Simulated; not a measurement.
# Ag_Al in AlN (F-43m), charge −1, part 2 of 2

Wanted: the geometry of Ag_Al at charge −1 in AlN (F-43m), and the states that it brings. We take a cell of 54 host atoms with 1 Al taken out and 1 Ag put in.

Plane-wave PAW DFT, r2SCAN; relaxation and single points of a defect supercell at fixed charge in a uniform background.

So far: Set-up; Geometry, r2SCAN.

### 3. Levels and charges at this geometry

Level of this step: plane-wave PAW DFT, r2SCAN; single point of a charged defect supercell on the structure relaxed with r2SCAN; PAW set soft_1.

Defect states can disperse in a cell of this size, so the energy is taken again at a 2×2×2 shifted mesh, on the relaxed structure. This run also reports how far each state near the gap is spread, and the spin density at the nuclei.

The sampling is now a 2×2×2 shifted mesh.

qm1_M1.point/input.yaml reads:

```yaml
crystal:
  checkpoint: "../qm1_M1.relax.run"
  host: checkpoint
total_charge: -1
basis:
  ecutwfc: 500
  xc_grid: 2
hamiltonian:
  xc: r2scan
  pseudopotentials: { kind: paw, paw: { folder: soft_1 } }
kpoints:
  mp_grid: { grid: [2, 2, 2], shift: [0.5, 0.5, 0.5] }
magnetization:
  spin_polarized: true
  initial_magnetization: 1
  spin_locking: { lock_magnetization: hard }
scf:
  occupations: { method: fermi_dirac, width: 0.01 }
  max_iter: 80
output:
  forces: true
  eigenvalues: true
  charged_corrections:
    epsilon: 4.64
    static_epsilon: 8.51
    defect_position: [0.333333, 0.666667, 0.666667]
  eigenstates: { localisation: true }
  populations: true
  efg: {}
checkpoint:
  read: "../qm1_M1.relax.run"
  write: "../qm1_M1.point.run"
  compress: false
  write_wavefunctions: false
  write_every: 100000
```

The run is started by

```sh
dft run input.yaml --threads 4 --pin off --max-ram 7536MiB --backend cpu --events-out ev --progress --plain --runs-dir out
```

Numbers of over 12 decimals in the logs are rounded to 6 here.

Output:

```text
[...]
crystal.checkpoint: the structure is that of <dir>, a `relax` run, at its step 10: its result, under r2scan at a charge of -1 e; 54 atoms read, 0 with a starting moment; crystal.structure_sha256 for this input is
Ag: output.efg is read without spin–orbit coupling, which moves field gradients at and beside such atoms by some per cent and up to a factor of two; PAW files take it under magnetization.noncollinear and magnetization.spin_orbit
[...]
Crystal: 54 atoms, lattice volume = 563.102 Å³
Basis set: ecut = 500 eV, 14331 PW (Γ), exchange–correlation on 144×144×144 points (8 copies of the dense FFT grid, shifted against one another)
Bands: 171, of which v1, the nominal top of the filled ones, is band 117 counted from 1 (116 counted from 0)
Symmetry: 1 space group operations
[...]
k-points: 4 of 8 (time reversal used)
[...]
Stability of the state it starts from, as read at its close in the collinear treatment: not read, because the mixer in use, unlike msr1, does not test its closes by its own steps (another_mixer); its run was given moments
Starting moments: Σ|m| = 1 μB on 54 of 54 sites; this step starts from the density that it was given
[...]
SCF iter  12: F=-32114.862530 eV  HF=-32114.862530 eV  |F-HF|=3.41e-9  |Δ(HF+E_count)|=   1.49e-8  Δρ=7.55e-7 (↑7.55e-7 ↓7.49e-7)  dr2=6.88e-9  dr2_τ=1.07e-10  dr2_m=2.10e-10  M=1.000 μB ∫|m|=1.128 μB  ethr=2.15e-11  ⟨swp⟩=3.0  Hψ=3256  notcnv=0
SCF 1 converged in 12 iterations: F = -32114.862530 eV  dr2 = 6.88e-9
[...]
this state was not tested for a lower state beside it, because the mixer in use, unlike msr1, does not test its closes by its own steps (another_mixer; see scf.mixing.algorithm and scf.lower_state_search)
SCF converged after 12 iterations
Magnetization: 1.0000 μB (117.0000 up, 116.0000 down)
Absolute magnetization: 1.1305 μB (∫|ρ↑−ρ↓|, with the PAW one-centre terms)
[...]
Per-site moments (μB) at R_I (Å): [(2.963762045039219e-6, 0.778296), (-0.000167628, 0.780864), (-4.123154937508832e-6, 0.779274), [... 51 left out ...]
Free energy (F): -32114.862530 eV
[...]
Internal energy: -32114.862272 eV  (E = F + TS)
E sigma→0 (E₀):  -32114.862401 eV
Entropy (-TS):   -0.000258 eV (-0.005 meV/atom)
Fermi energy:    8.555766 (↑ 9.911150, ↓ 8.555766) eV
[...]
--- Forces (eV/Å), atoms counted from 1 ---
  atom   1  Al     0.06841928     0.07456381     0.02229306
  atom   2  N     -0.04465267    -0.06351737    -0.03917542
  [... 10 atoms left out ...]
  atom  13  Al     0.11197693     0.11667431    -0.05997630
  [... 4 atoms left out ...]
  atom  18  N     -0.08319408     0.19035071    -0.07244381
  [... 4 atoms left out ...]
  atom  23  Al    -0.00514836     0.00120432     0.10678676
  [... 1 atom left out ...]
  atom  25  Al     0.02803591     0.09787251    -0.02497088
  [... 3 atoms left out ...]
  atom  29  Al    -0.02028832    -0.07298927     0.01980972
  atom  30  N      0.20562819    -0.04892476    -0.11261713
  [... 3 atoms left out ...]
  atom  34  N      0.06554413     0.01355565     0.06657568
  atom  35  Ag     0.01273489    -0.02504906    -0.02528350
  atom  36  N     -0.13125231    -0.13120646    -0.09168142
  [... 16 atoms left out ...]
  atom  53  Al    -0.00129631     0.00582226     0.09963962
  [... 1 atom left out ...]
  max |Σ_I F_I| component: 3.56e-3 eV/Å
--- PAW observables at the nuclei: V_zz in 10²¹ V/m², potentials from the cell's mean, atoms counted from 1 ---
  [... 24 lines on atoms farther from the defect left out ...]
  atom  13  Al V_zz =    -1.297893   η = 0.1513   by run symmetry: allowed
            electrostatic potential = -1231.338076 V   contact ρ = 10108.359265 e/Å³   contact ρ_s (e/Å³): all electrons -0.052483, valence -0.052331
  [... 8 lines on atoms farther from the defect left out ...]
  atom  18  N  V_zz =    +2.788894   η = 0.1563   by run symmetry: allowed
[...]
atom  23  Al V_zz =    -1.593309   η = 0.3618   by run symmetry: allowed
[...]
atom  25  Al V_zz =    -1.248368   η = 0.0877   by run symmetry: allowed
[...]
atom  29  Al V_zz =    -1.210780   η = 0.4761   by run symmetry: allowed
[...]
atom  30  N  V_zz =    +2.860148   η = 0.1629   by run symmetry: allowed
[...]
atom  34  N  V_zz =    +4.464264   η = 0.1336   by run symmetry: allowed
[...]
atom  35  Ag V_zz =   -11.324599   η = 0.7014   by run symmetry: allowed
[...]
atom  36  N  V_zz =    +0.280806   η = 0.7775   by run symmetry: allowed
[...]
atom  53  Al V_zz =    -1.598050   η = 0.3594   by run symmetry: allowed
[...]
--- Charged-cell corrections in eV (Makov–Payne, q = -1.000 e, ε = 4.640 of the electrons, 8.510 with the ions) ---
[...]
E_corr1          = +0.542727  (monopole, q²α_M/2εL)
  F Makov-Payne    = n/a  (the rows are of the electrons' constant alone; dft place-levels tells what screens the charge)
[...]
--- Band table (eV; the first three rows and the last of 8) ---
[...]
[... further k-points left out ...]
--- Löwdin populations: 54 sites ---
  site symbol       q [e]    m [muB]
     0     Al      1.8985    -0.0000
     1      N      6.0523    -0.0002
  [... 10 atoms left out ...]
    12     Al      1.9204    -0.0048
  [... 4 atoms left out ...]
    17      N      6.0571     0.1844
  [... 4 atoms left out ...]
    22     Al      1.9199    -0.0002
  [... 1 atom left out ...]
    24     Al      1.9211    -0.0048
  [... 3 atoms left out ...]
    28     Al      1.9130    -0.0051
    29      N      6.0537     0.1898
  [... 3 atoms left out ...]
    33      N      5.9973     0.3112
    34     Ag     18.0295     0.1890
    35      N      6.1190     0.0204
  [... 16 atoms left out ...]
    52     Al      1.9197    -0.0002
  [... 1 atom left out ...]
  spilling = 0.007999 (of n_electrons = 233.000000)
```

It took 2.1 min on 4 threads of Arm Neoverse V1, shared host; peak memory 3.1 GiB; 8.2 min of CPU time.

In the SCF lines HF is the Harris–Foulkes energy and dr2 the Hartree energy of the density residual, in eV; the loop may stop once dr2 is under the threshold and the program's other checks hold. Hψ counts applications of the Hamiltonian.

Under r2SCAN at a 2×2×2 shifted mesh the largest force component on this structure is 0.30 eV/Å, so it isn't at rest in these settings.

From eigenstates.tsv, first k-point; energies on the run's zero. The participation number counts the atoms that a state is spread over, of 54; bands count from 0.

```csv
spin,band,energy (eV),occupation,participation,largest share on,share
down,109,6.664,1.00,23.0,N20,0.09
down,110,6.801,1.00,31.3,N40,0.06
down,111,6.808,1.00,30.1,N2,0.06
down,112,6.921,1.00,13.4,N36,0.19
down,113,6.927,1.00,13.3,N36,0.19
down,114,8.324,1.00,5.1,N36,0.33
down,115,8.604,0.01,5.8,Ag35,0.25
down,116,8.758,0.00,5.6,N34,0.30
down,117,12.098,0.00,49.5,Al9,0.03
down,118,12.255,0.00,47.9,Al27,0.03
down,119,12.260,0.00,46.7,Al15,0.04
up,111,6.779,1.00,30.1,N2,0.06
up,112,6.868,1.00,15.9,N36,0.17
up,113,6.880,1.00,15.0,N36,0.18
up,114,8.095,1.00,5.7,N34,0.30
up,115,8.207,1.00,5.9,Ag35,0.25
up,116,8.236,1.00,5.5,N36,0.30
up,117,12.075,0.00,49.3,Ag35,0.03
up,118,12.231,0.00,50.8,N26,0.03
up,119,12.254,0.00,47.0,Al9,0.03
up,120,12.264,0.00,46.9,Al11,0.04
up,121,12.983,0.00,45.2,Al27,0.03
```

Valence electrons by atom (Löwdin), nearest atoms first, with the excess over far atoms of the same element, which can also hold differences between inequivalent host sites (the log counts sites from 0):

```csv
atom,distance from the centre (Å),electrons,excess
Ag35,0.02,18.030,-
N30,2.15,6.054,-0.004
N18,2.15,6.057,0.000
N34,2.16,5.997,-0.060
N36,2.17,6.119,0.062
Al25,3.08,1.921,0.025
Al13,3.09,1.920,0.024
Al53,3.09,1.920,0.023
```

The largest moments in the atoms' spheres: N34 0.21, Ag35 0.20, N30 0.13, N18 0.12, N20 0.04, N50 0.04 μB.

Contact couplings A = (2/3) μ0 ge μB gN μN ρs / (2S h), for each element's most abundant magnetic isotope:

```csv
atom,isotope,distance from the centre (Å),contact spin density (e/Å³),A (MHz)
Ag35,107Ag,0.02,-2.19,59.1
Al51,27Al,3.11,-0.0882,-15.2
Al21,27Al,3.11,-0.0882,-15.2
N34,14N,2.16,0.293,14.0
Al33,27Al,3.12,-0.0606,-10.5
Al25,27Al,3.08,-0.0531,-9.2
Al13,27Al,3.09,-0.0525,-9.1
N30,14N,2.15,0.169,8.1
N18,14N,2.15,0.164,7.9
Al47,27Al,3.10,-0.0404,-7.0
```

From the caveats of place-levels on the r2SCAN run of this state at a 2×2×2 shifted mesh, each cut to its opening words:

- charge −1 (1 μB): its alignment with the host at atomic sites is doubtful: the mean over the far sites moves by +0.2591 eV from their farther parts to their nearer, more than [...]
- charge −1 (1 μB): the host's ions (past the first shell or, of a walk that freed a part, those that it held) aren't shown at rest: they stand up to 0.039 Å off their sites, 0.44 [...]
- charge −1 (1 μB): flagged: stability check not made

### 4. Results

| Quantity | Value |
| --- | --- |
| charge | −1 |
| total moment | 1.00 μB, locked in the input |
| energy gained in the first finished relaxation of this state as set up | 4.42 eV, from the randomly displaced start |
| largest displacement from the ideal sites | 0.28 Å |
| neighbours of Ag35 | N 2.14, N 2.16, N 2.16, N 2.17, Al 3.08, Al 3.08, Al 3.09, Al 3.09, Al 3.10, Al 3.10, Al 3.10, Al 3.10, Al 3.11, Al 3.11 Å |
| correction by place-levels, image charge and alignment (r2SCAN) | -0.06 eV |
| move of Ag35 off its site | 0.02 Å |
| states at the filling edge | highest filled above lowest empty |
| largest moment in an atom's sphere | 0.21 μB on N34; 1 other comes within a tenth of that |

What this shows: At charge −1 the cell relaxes by 4.42 eV from its start (a figure that depends in part on that start) in its first finished relaxation; after the last one (r2SCAN) atoms stand up to 0.28 Å from the ideal sites. place-levels (r2SCAN) holds charge −1 at 1 μB, and puts (0/−1) at 1.62 eV and (−1/−2) at 2.45 eV above the valence top, with a gap of 3.92 eV. The energy fell by 4.417 eV from the randomly displaced start; against the sites as typed, N36 ends farthest off, by 0.28 Å, once the mean shift is taken out. Against a neutral run at the same places, place-levels reads the difference in charge as narrow (1.15 Å where it is widest against the cell, wide from 1.31 Å); the carrier so read can be that of either run. Under r2SCAN at a 2×2×2 shifted mesh, the highest filled level lies above the lowest empty one, over k-points or spin channels, under a smearing of 0.01 eV. Keep in mind: r2SCAN makes the gap too small and tends to spread out bound carriers; spin–orbit coupling, which can matter with heavy atoms, is left out; force components of up to 0.30 eV/Å remain in a run at the final settings.

[Logs are printed without paths, hosts, clocks, repeated set-up lines and the standing remarks that a program may print on its own settings, such as how far it seeks lower states.]

[Hosts, paths, dates, database ids (printed as entryN), source tags and the programs' standing remarks are cut or masked in the printed files.]

[A defect's name tells the site on which it was built; relaxed atoms can leave that site.]

[For some hosts the program warned that the k-mesh of the response run may be too coarse for force constants and the static dielectric constant; such warnings are not shown here.]
